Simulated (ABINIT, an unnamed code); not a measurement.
# Quasiparticle gap of CsNbN2 (Fd-3m) in ABINIT, part 2 of 3

Aim: the G0W0 gap of CsNbN2 (Fd-3m) on PBEsol, step by step.

ABINIT 10.8.3; PBEsol and many-body steps on it, plane waves. Known limits of the many-body steps: not at the basis limit; no spin-orbit coupling; coarse k mesh.

So far. Step 2 (Ground state): The gap is indirect, with the least direct gap 0.013 eV higher.

### 3. Bands along the symmetry lines

Level of this step: DFT, PBEsol, plane waves, norm-conserving pseudopotentials (ABINIT).

The cheap functional maps the bands first; the places of the edges decide which points the dearer methods must see.

run.abi

```
acell 3*1.0 Angstrom
rprim 
  -0.000000000000 4.481159291200 4.481159291200
  4.481159291200 -0.000000000000 4.481159291200
  4.481159291200 4.481159291200 -0.000000000000
ntypat 3
znucl 55 41 7
natom 8
typat 1 1 2 2 3 3 3 3
xred 
  0.250000000000 0.250000000000 0.250000000000
  0.000000000000 0.000000000000 -0.000000000000
  0.750000000000 0.750000000000 0.750000000000
  0.500000000000 0.500000000000 0.500000000000
  0.625000000000 0.625000000000 0.625000000000
  0.125000000000 0.625000000000 0.625000000000
  0.625000000000 0.125000000000 0.625000000000
  0.625000000000 0.625000000000 0.125000000000
pp_dirpath "pseudos"
pseudos "Cs.upf, Nb.upf, N.upf"
ecut 37
iscf -2
irdden 1
kptopt 0
nkpt 26
kpt 
  0.00000000 0.00000000 0.00000000
  0.12500000 0.00000000 0.12500000
  0.25000000 0.00000000 0.25000000
  0.37500000 0.00000000 0.37500000
  0.50000000 0.00000000 0.50000000
  0.53125000 0.06250000 0.53125000
  0.56250000 0.12500000 0.56250000
  0.59375000 0.18750000 0.59375000
  0.62500000 0.25000000 0.62500000
  0.37500000 0.37500000 0.75000000
  0.28125000 0.28125000 0.56250000
  0.18750000 0.18750000 0.37500000
  0.09375000 0.09375000 0.18750000
  0.00000000 0.00000000 0.00000000
  0.12500000 0.12500000 0.12500000
  0.25000000 0.25000000 0.25000000
  0.37500000 0.37500000 0.37500000
  0.50000000 0.50000000 0.50000000
  0.50000000 0.43750000 0.56250000
  0.50000000 0.37500000 0.62500000
  0.50000000 0.31250000 0.68750000
  0.50000000 0.25000000 0.75000000
  0.50000000 0.18750000 0.68750000
  0.50000000 0.12500000 0.62500000
  0.50000000 0.06250000 0.56250000
  0.50000000 0.00000000 0.50000000
istwfk *1
nband 39
nbdbuf 2
tolwfr 1e-08
nstep 40
prtwf 0
prtvol 0
indata_prefix "in"
outdata_prefix "out"
tmpdata_prefix "tmp"
```

The run is started by

```console
OMP_NUM_THREADS=1 mpirun -n 4 abinit run.abi > log
```

Numbers of over 12 decimals in the logs are rounded to 6 here.

What it wrote:

```text
.Version 10.8.3 of ABINIT. v10.8.2 released Aug 2026.

 Symmetries : space group Fd -3 m (#227); Bravais cF (face-center cubic)
[... echo of the input left out ...]
== DATASET  1 ==================================================================
-   mpi_nproc: 4, omp_nthreads: 1 (-1 if OMP is not activated)

--- !DatasetInfo
iteration_state: {dtset: 1, }
dimensions: {natom: 8, nkpt: 26, mband: 39, nsppol: 1, nspinor: 1, nspden: 1, mpw: 13116, }
cutoff_energies: {ecut:  37.0, pawecutdg:  -1.0, }
electrons: {nelect:   6.40000000E+01, charge:   0.00000000E+00, occopt:   1.00000000E+00, tsmear:   1.00000000E-02, }

 Real(R)+Recip(G) space primitive vectors, cartesian coordinates (Bohr,Bohr^-1):
 R(1)=  0.0000000  8.4681638  8.4681638  G(1)= -0.0590447  0.0590447  0.0590447
 R(2)=  8.4681638  0.0000000  8.4681638  G(2)=  0.0590447 -0.0590447  0.0590447
 R(3)=  8.4681638  8.4681638  0.0000000  G(3)=  0.0590447  0.0590447 -0.0590447
 Unit cell volume ucvol=  1.2145006E+03 bohr^3
 Angles (23,13,12)=  6.00000000E+01  6.00000000E+01  6.00000000E+01 degrees

 getcut: wavevector=  0.0000  0.0000  0.0000  ngfft=  72  72  72
         ecut(hartree)=     37.000   => boxcut(ratio)=   2.19565

--- Pseudopotential description ------------------------------------------------
- Cs Generated using ONCVPSP code by D. R. Hamann
- 55.00000   9.00000  180301                  znucl, zion, pspdat
12 -116133 3 -1 2384                          pspcod,pspxc,lmax,lloc,mmax
     nproj     2     2     2     2
  pspatm : epsatm=   22.12462466
         --- l  ekb(1:nproj) -->
             0    6.214110    0.767882
             1    6.311966    0.793598
             2    3.769790    0.913105
[...]
pspatm: atomic psp has been read  and splines computed

- Nb Generated using ONCVPSP code by D. R. Hamann
- 41.00000  13.00000  180301                  znucl, zion, pspdat
12 -116133 2 -1 1660                          pspcod,pspxc,lmax,lloc,mmax
     nproj     2     2     2     0
  pspatm : epsatm=   15.66753918
         --- l  ekb(1:nproj) -->
[...]
pspatm: atomic psp has been read  and splines computed

- N Generated using ONCVPSP code by D. R. Hamann
-  7.00000   5.00000  180301                  znucl, zion, pspdat
12 -116133 1 -1 1058                          pspcod,pspxc,lmax,lloc,mmax
     nproj     2     2     0     0
  pspatm : epsatm=    5.26508482
         --- l  ekb(1:nproj) -->
[...]
pspatm: atomic psp has been read  and splines computed

--------------------------------------------------------------------------------

================================================================================
 prteigrs : about to open file out_EIG
 Non-SCF case, kpt    1 (  0.00000  0.00000  0.00000), residuals and eigenvalues=
  8.02E-09  7.09E-09  5.10E-09  6.65E-09  7.15E-09  6.48E-09  6.55E-09  7.84E-09
[...]
--- !ResultsGS
iteration_state: {dtset: 1, }
comment   : Summary of ground state results
lattice_vectors:
- [ -0.0000000,   8.4681638,   8.4681638, ]
- [  8.4681638,  -0.0000000,   8.4681638, ]
- [  8.4681638,   8.4681638,  -0.0000000, ]
lattice_lengths: [  11.97579,   11.97579,   11.97579, ]
lattice_angles: [ 60.000,  60.000,  60.000, ] # degrees, (23, 13, 12)
lattice_volume:   1.2145006E+03
convergence: {deltae:  0.000E+00, res2:  0.000E+00, residm:  9.998E-09, diffor:  0.000E+00, }
etotal    :  -2.12841766E+02
entropy   :   0.00000000E+00
fermie    :   1.83061539E-01
cartesian_stress_tensor: null
pressure_GPa: null
xred      :
- [  2.5000E-01,   2.5000E-01,   2.5000E-01, Cs]
- [  0.0000E+00,   0.0000E+00,   0.0000E+00, Cs]
- [  7.5000E-01,   7.5000E-01,   7.5000E-01, Nb]
- [  5.0000E-01,   5.0000E-01,   5.0000E-01, Nb]
- [  6.2500E-01,   6.2500E-01,   6.2500E-01,  N]
- [  1.2500E-01,   6.2500E-01,   6.2500E-01,  N]
- [  6.2500E-01,   1.2500E-01,   6.2500E-01,  N]
- [  6.2500E-01,   6.2500E-01,   1.2500E-01,  N]
cartesian_forces: null
force_length_stats: {min: null, max: null, mean: null, }

 Integrated electronic density in atomic spheres:
 ------------------------------------------------
 Atom  Sphere_radius  Integrated_density
[...]
================================================================================

 ----iterations are completed or convergence reached----

 Mean square residual over all n,k,spin=   69.612E-10; max=  99.980E-10
 reduced coordinates (array xred) for    8 atoms
[...]
0.625000000000      0.125000000000      0.625000000000
       0.625000000000      0.625000000000      0.125000000000

 cartesian coordinates (angstrom) at end:
    1      2.240580     2.240580     2.240580
    2      0.000000     0.000000     0.000000
    3      6.721739     6.721739     6.721739
[...]
7      3.360869     5.601449     3.360869
    8      3.360869     3.360869     5.601449
 length scales=  1.889726125908  1.889726125908  1.889726125908 bohr
              =  1.000000000000  1.000000000000  1.000000000000 angstroms
 prteigrs : about to open file out_EIG
 Eigenvalues (hartree) for nkpt=  26  k points:
 kpt#   1, nband= 39, wtk=  1.00000, kpt=  0.0000  0.0000  0.0000 (reduced coord)
[...]
kpt#   2, nband= 39, wtk=  1.00000, kpt=  0.1250  0.0000  0.1250 (reduced coord)
[...]
kpt#   3, nband= 39, wtk=  1.00000, kpt=  0.2500  0.0000  0.2500 (reduced coord)
[...]
kpt#  25, nband= 39, wtk=  1.00000, kpt=  0.5000  0.0625  0.5625 (reduced coord)
[...]
0.28513    0.28513    0.33113    0.33113    0.33811    0.33813    0.34711
 kpt#  26, nband= 39, wtk=  1.00000, kpt=  0.5000  0.0000  0.5000 (reduced coord)
[...]
-0.13034   -0.13034   -0.11369   -0.11369    0.05602    0.05602    0.06436    0.06436
   0.09099    0.09099    0.09579    0.09579    0.11695    0.11695    0.16541    0.16541
   0.28358    0.28358    0.33206    0.33206    0.33719    0.33719    0.34822

== END DATASET(S) ==============================================================
================================================================================

 -outvars: echo values of variables after computation  --------
            nband          39
             nkpt          26
          spgroup         227
 [... the other variables as echoed above ...]

 Calculation completed.
```

This step gave:

```yaml
gap: 1.589 eV
k_of_the_valence_top: 0.5, 0.5, 0.5
k_of_the_conduction_bottom: 0, 0, 0
least_direct_gap: 1.602 eV
```

The gap is 1.589 eV, as in the run before at this level.

Electronic bands along the path, in eV, zero at the top of the highest filled band:

| point | band 29 | band 30 | band 31 | band 32 | band 33 | band 34 | band 35 | band 36 |
| --- | --- | --- | --- | --- | --- | --- | --- | --- |
| Γ | -1.21 | -0.01 | -0.01 | -0.01 | 1.59 | 1.59 | 2.46 | 2.46 |
| halfway | -1.46 | -1.09 | -0.35 | -0.35 | 2.04 | 2.73 | 2.84 | 3.52 |
| X | -1.80 | -1.80 | -0.48 | -0.48 | 2.74 | 2.74 | 4.05 | 4.05 |
| halfway | -1.72 | -1.72 | -0.63 | -0.48 | 2.69 | 2.94 | 3.97 | 4.11 |
| U | -1.56 | -1.53 | -0.96 | -0.47 | 2.58 | 3.39 | 3.90 | 3.92 |
| jump to K | -1.56 | -1.53 | -0.96 | -0.47 | 2.58 | 3.39 | 3.90 | 3.92 |
| halfway | -1.37 | -0.95 | -0.61 | -0.30 | 2.15 | 2.45 | 3.01 | 3.42 |
| Γ | -1.21 | -0.01 | -0.01 | -0.01 | 1.59 | 1.59 | 2.46 | 2.46 |
| halfway | -1.49 | -0.64 | -0.64 | -0.01 | 1.97 | 1.97 | 3.19 | 3.21 |
| L | -1.95 | -0.89 | -0.89 | 0.00 | 2.08 | 2.08 | 3.56 | 4.27 |
| halfway | -1.53 | -1.20 | -1.00 | -0.41 | 2.40 | 2.90 | 3.59 | 4.14 |
| W | -1.50 | -1.50 | -0.79 | -0.79 | 3.08 | 3.08 | 3.88 | 3.88 |
| halfway | -1.66 | -1.66 | -0.62 | -0.62 | 2.89 | 2.89 | 3.98 | 3.98 |
| X | -1.80 | -1.80 | -0.48 | -0.48 | 2.74 | 2.74 | 4.05 | 4.05 |

### 4. Empty states on the mesh, 2×2×2 mesh, 556 bands

The sums over transitions need many empty states on a uniform mesh; this step solves for them.

run.abi

```
acell 3*1.0 Angstrom
rprim 
  -0.000000000000 4.481159291200 4.481159291200
  4.481159291200 -0.000000000000 4.481159291200
  4.481159291200 4.481159291200 -0.000000000000
ntypat 3
znucl 55 41 7
natom 8
typat 1 1 2 2 3 3 3 3
xred 
  0.250000000000 0.250000000000 0.250000000000
  0.000000000000 0.000000000000 -0.000000000000
  0.750000000000 0.750000000000 0.750000000000
  0.500000000000 0.500000000000 0.500000000000
  0.625000000000 0.625000000000 0.625000000000
  0.125000000000 0.625000000000 0.625000000000
  0.625000000000 0.125000000000 0.625000000000
  0.625000000000 0.625000000000 0.125000000000
pp_dirpath "pseudos"
pseudos "Cs.upf, Nb.upf, N.upf"
ecut 37
ngkpt 2 2 2
nshiftk 1
shiftk 0 0 0
kptopt 1
chksymbreak 0
iscf -2
irdden 1
istwfk *1
nband 556
nbdbuf 50
tolwfr 1e-09
nstep 60
prtvol 0
indata_prefix "in"
outdata_prefix "out"
tmpdata_prefix "tmp"
```

The run is started by

```console
OMP_NUM_THREADS=1 mpirun -n 3 abinit run.abi > log
```

What it wrote:

```text
.Version 10.8.3 of ABINIT. v10.8.2 released Aug 2026.

 Symmetries : space group Fd -3 m (#227); Bravais cF (face-center cubic)
[... echo of the input left out ...]
== DATASET  1 ==================================================================
-   mpi_nproc: 3, omp_nthreads: 1 (-1 if OMP is not activated)

--- !DatasetInfo
iteration_state: {dtset: 1, }
dimensions: {natom: 8, nkpt: 3, mband: 556, nsppol: 1, nspinor: 1, nspden: 1, mpw: 13107, }
cutoff_energies: {ecut:  37.0, pawecutdg:  -1.0, }
electrons: {nelect:   6.40000000E+01, charge:   0.00000000E+00, occopt:   1.00000000E+00, tsmear:   1.00000000E-02, }

 Real(R)+Recip(G) space primitive vectors, cartesian coordinates (Bohr,Bohr^-1):
 R(1)=  0.0000000  8.4681638  8.4681638  G(1)= -0.0590447  0.0590447  0.0590447
 R(2)=  8.4681638  0.0000000  8.4681638  G(2)=  0.0590447 -0.0590447  0.0590447
 R(3)=  8.4681638  8.4681638  0.0000000  G(3)=  0.0590447  0.0590447 -0.0590447
 Unit cell volume ucvol=  1.2145006E+03 bohr^3
 Angles (23,13,12)=  6.00000000E+01  6.00000000E+01  6.00000000E+01 degrees

 getcut: wavevector=  0.0000  0.0000  0.0000  ngfft=  72  72  72
         ecut(hartree)=     37.000   => boxcut(ratio)=   2.19565

--- Pseudopotential description ------------------------------------------------
- Cs Generated using ONCVPSP code by D. R. Hamann
- 55.00000   9.00000  180301                  znucl, zion, pspdat
12 -116133 3 -1 2384                          pspcod,pspxc,lmax,lloc,mmax
     nproj     2     2     2     2
  pspatm : epsatm=   22.12462466
         --- l  ekb(1:nproj) -->
             0    6.214110    0.767882
             1    6.311966    0.793598
             2    3.769790    0.913105
[...]
pspatm: atomic psp has been read  and splines computed

- Nb Generated using ONCVPSP code by D. R. Hamann
- 41.00000  13.00000  180301                  znucl, zion, pspdat
12 -116133 2 -1 1660                          pspcod,pspxc,lmax,lloc,mmax
     nproj     2     2     2     0
  pspatm : epsatm=   15.66753918
         --- l  ekb(1:nproj) -->
[...]
pspatm: atomic psp has been read  and splines computed

- N Generated using ONCVPSP code by D. R. Hamann
-  7.00000   5.00000  180301                  znucl, zion, pspdat
12 -116133 1 -1 1058                          pspcod,pspxc,lmax,lloc,mmax
     nproj     2     2     0     0
  pspatm : epsatm=    5.26508482
         --- l  ekb(1:nproj) -->
[...]
pspatm: atomic psp has been read  and splines computed

--------------------------------------------------------------------------------

================================================================================
 prteigrs : about to open file out_EIG
 Non-SCF case, kpt    1 (  0.00000  0.00000  0.00000), residuals and eigenvalues=
  5.73E-11  5.15E-11  5.21E-11  5.74E-11  8.48E-10  5.21E-11  5.91E-11  9.37E-10
  3.41E-10  2.35E-10  8.40E-10  2.23E-10  3.35E-10  4.53E-10  4.76E-10  6.46E-10
  7.15E-10  3.07E-10  4.03E-10  6.80E-10  4.89E-11  5.63E-10  7.02E-10  3.31E-10
[...]
1.58E-04  1.86E-04  1.17E-04  3.76E-04
 -1.8081E+00 -1.8080E+00 -9.3781E-01 -9.3781E-01 -9.3781E-01 -9.3528E-01
 -9.3528E-01 -9.3528E-01 -6.1977E-01 -6.1032E-01 -2.8203E-01 -2.5294E-01
 -2.5294E-01 -2.5294E-01 -1.4169E-01 -1.4169E-01 -1.4169E-01 -1.2250E-01
[...]
3.9747E+00  3.9747E+00  3.9762E+00  3.9774E+00  3.9774E+00  3.9774E+00
  3.9775E+00  3.9776E+00  3.9776E+00  3.9823E+00  4.0303E+00  4.0312E+00
  4.0325E+00  4.0336E+00  4.0366E+00  4.0382E+00
 prteigrs : prtvol=0 or 1, do not print more k-points.

--- !ResultsGS
iteration_state: {dtset: 1, }
comment   : Summary of ground state results
lattice_vectors:
- [ -0.0000000,   8.4681638,   8.4681638, ]
- [  8.4681638,  -0.0000000,   8.4681638, ]
- [  8.4681638,   8.4681638,  -0.0000000, ]
lattice_lengths: [  11.97579,   11.97579,   11.97579, ]
lattice_angles: [ 60.000,  60.000,  60.000, ] # degrees, (23, 13, 12)
lattice_volume:   1.2145006E+03
convergence: {deltae:  0.000E+00, res2:  0.000E+00, residm:  9.952E-10, diffor:  0.000E+00, }
etotal    :  -2.12841766E+02
entropy   :   0.00000000E+00
fermie    :   1.83061539E-01
cartesian_stress_tensor: null
pressure_GPa: null
xred      :
- [  2.5000E-01,   2.5000E-01,   2.5000E-01, Cs]
- [  0.0000E+00,   0.0000E+00,   0.0000E+00, Cs]
- [  7.5000E-01,   7.5000E-01,   7.5000E-01, Nb]
- [  5.0000E-01,   5.0000E-01,   5.0000E-01, Nb]
- [  6.2500E-01,   6.2500E-01,   6.2500E-01,  N]
- [  1.2500E-01,   6.2500E-01,   6.2500E-01,  N]
- [  6.2500E-01,   1.2500E-01,   6.2500E-01,  N]
- [  6.2500E-01,   6.2500E-01,   1.2500E-01,  N]
cartesian_forces: null
force_length_stats: {min: null, max: null, mean: null, }

 Integrated electronic density in atomic spheres:
 ------------------------------------------------
 Atom  Sphere_radius  Integrated_density
[...]
================================================================================

 ----iterations are completed or convergence reached----

 Mean square residual over all n,k,spin=   44.731E-11; max=  99.516E-11
 reduced coordinates (array xred) for    8 atoms
[...]
0.625000000000      0.125000000000      0.625000000000
       0.625000000000      0.625000000000      0.125000000000

 cartesian coordinates (angstrom) at end:
    1      2.240580     2.240580     2.240580
[...]
8      3.360869     3.360869     5.601449
 length scales=  1.889726125908  1.889726125908  1.889726125908 bohr
              =  1.000000000000  1.000000000000  1.000000000000 angstroms
 prteigrs : about to open file out_EIG
 Eigenvalues (hartree) for nkpt=   3  k points:
 kpt#   1, nband=556, wtk=  0.12500, kpt=  0.0000  0.0000  0.0000 (reduced coord)
[...]
3.96753    3.96781    3.96782    3.97465    3.97466    3.97472    3.97624    3.97740
   3.97742    3.97744    3.97754    3.97756    3.97762    3.98234    4.03027    4.03120
   4.03249    4.03357    4.03663    4.03819
 prteigrs : prtvol=0 or 1, do not print more k-points.

== END DATASET(S) ==============================================================
================================================================================

 -outvars: echo values of variables after computation  --------
            nband         556
             nkpt           3
          spgroup         227
 [... the other variables as echoed above ...]

 Calculation completed.
```

This step gave:

| Property | Result |
| --- | --- |
| gap | 1.589 eV |
| k of the valence top | 0.5, 0, 0 |
| k of the conduction bottom | 0, 0, 0 |
| least direct gap | 1.602 eV |
| k points computed | 3 |
| lowest point of the top converged band, above the valence top | 98.9455 eV |

On this mesh the gap is 1.589 eV.

### 5. Screening, 2×2×2 mesh, 506 bands, screening to 217.7 eV

The RPA dielectric matrix is built and inverted for each q.

This step: RPA screening on PBEsol, plane waves, norm-conserving pseudopotentials.

run.abi: that of step 4 with these lines changed.

```diff
@@ -26,10 +26,11 @@
 chksymbreak 0
-iscf -2
-irdden 1
 istwfk *1
-nband 556
-nbdbuf 50
-tolwfr 1e-09
-nstep 60
-prtvol 0
+occopt 1
+irdwfk 1
+optdriver 3
+nband 506
+ecuteps 8
+inclvkb 2
+awtr 1
+symchi 1
 indata_prefix "in"
```

The run is started by

```console
OMP_NUM_THREADS=1 mpirun -n 4 abinit run.abi > log
```

What it wrote:

```text
.Version 10.8.3 of ABINIT. v10.8.2 released Aug 2026.

 Symmetries : space group Fd -3 m (#227); Bravais cF (face-center cubic)
[... echo of the input left out ...]
== DATASET  1 ==================================================================
-   mpi_nproc: 4, omp_nthreads: 1 (-1 if OMP is not activated)

--- !DatasetInfo
iteration_state: {dtset: 1, }
dimensions: {natom: 8, nkpt: 3, mband: 506, nsppol: 1, nspinor: 1, nspden: 1, mpw: 13107, }
cutoff_energies: {ecut:  37.0, pawecutdg:  -1.0, }
electrons: {nelect:   6.40000000E+01, charge:   0.00000000E+00, occopt:   1.00000000E+00, tsmear:   1.00000000E-02, }

 SCREENING: Calculation of the susceptibility and dielectric matrices

 Based on a program developped by R.W. Godby, V. Olevano, G. Onida, and L. Reining.
 Incorporated in ABINIT by V. Olevano, G.-M. Rignanese, and M. Torrent.
.Using double precision arithmetic ; gwpc =  8

[... cell and pseudopotentials left out ...]
--------------------------------------------------------------------------------

 ==== K-mesh for the wavefunctions ====
 Number of points in the irreducible wedge :     3
[... list of points left out ...]
 Together with 48 symmetry operations and time-reversal symmetry
 yields     8 points in the full Brillouin Zone.

 ==== Q-mesh for the screening function ====
 Number of points in the irreducible wedge :     3
[... list of points left out ...]
 Together with 48 symmetry operations and time-reversal symmetry
 yields     8 points in the full Brillouin Zone.

 setmesh: FFT mesh size selected  =    48x   48x   48
          total number of points  =       110592

 vcoul_init : cutoff-mode = AUXILIARY_FUNCTION
 q-points for optical limit:   1
     1)      0.000010    0.000020    0.000030

- screening: taking advantage of time-reversal symmetry
- Maximum band index for partially occupied states nbvw = 32
- Remaining bands to be divided among processors   nbcw = 474
- Number of bands treated by each node ~118

 Number of electrons calculated from density =   64.0000; Expected =   64.0000
 average of density, n =  0.052697
 r_s =    1.6547
 omega_plasma =   22.1435 [eV]

 calculating chi0 at frequencies [eV] :
  1    0.000000E+00    0.000000E+00
  2    0.000000E+00    2.214352E+01

--------------------------------------------------------------------------------
  q-point number  1        q = ( 0.000000, 0.000000, 0.000000) [r.l.u.]
--------------------------------------------------------------------------------
[... chi0 elements left out ...]
 For q-point:  0.000010 0.000020 0.000030
  dielectric constant =  13.5207
  dielectric constant without local fields =  14.7440

  Average fulfillment of the sum rule on Im[epsilon] for q-point    1 :     87.11  [%]
[... wings left out ...]
  q-point number  2        q = ( 0.500000, 0.000000, 0.000000) [r.l.u.]
--------------------------------------------------------------------------------
[... chi0 elements left out ...]
  Average fulfillment of the sum rule on Im[epsilon] for q-point    2 :     89.83  [%]

 [... 1 further q-points ...]
```

Numbers from this step:

* ε∞ with local fields, on this mesh, along the program's q direction: 13.52
* the same without local fields: 14.74
* plasma frequency: 22.14 eV
* plane waves in the screening matrix: 1363

Local fields lower ε∞ by 8 %. On a Γ-centred mesh this coarse the value itself is usually too large, while a short band sum pulls it down.

(Part 2 of 3 ends here.)

[Paths, hosts, dates, memory and timing lines, banners, echoed tables and standing remarks are left out of the program output.]

[Logs are printed without paths, hosts, clocks, repeated set-up lines and the standing remarks that a program may print on its own settings, such as how far it seeks lower states.]

[Runs of the session that timed out or met a known fault of the program may be left out.]

[Hosts, paths, dates, database ids (printed as entryN), source tags and the programs' standing remarks are cut or masked in the printed files.]

[G0W0 gaps are taken among the corrected bands and points alone; a level outside them can change the order at an edge.]

[Where the unnamed code stands beside ABINIT at settings called matched, ABINIT's density can come from a denser mesh and the files from another edition; pairs whose starting gaps differed by over 0.03 eV were left out, so agreement reads better than it is.]
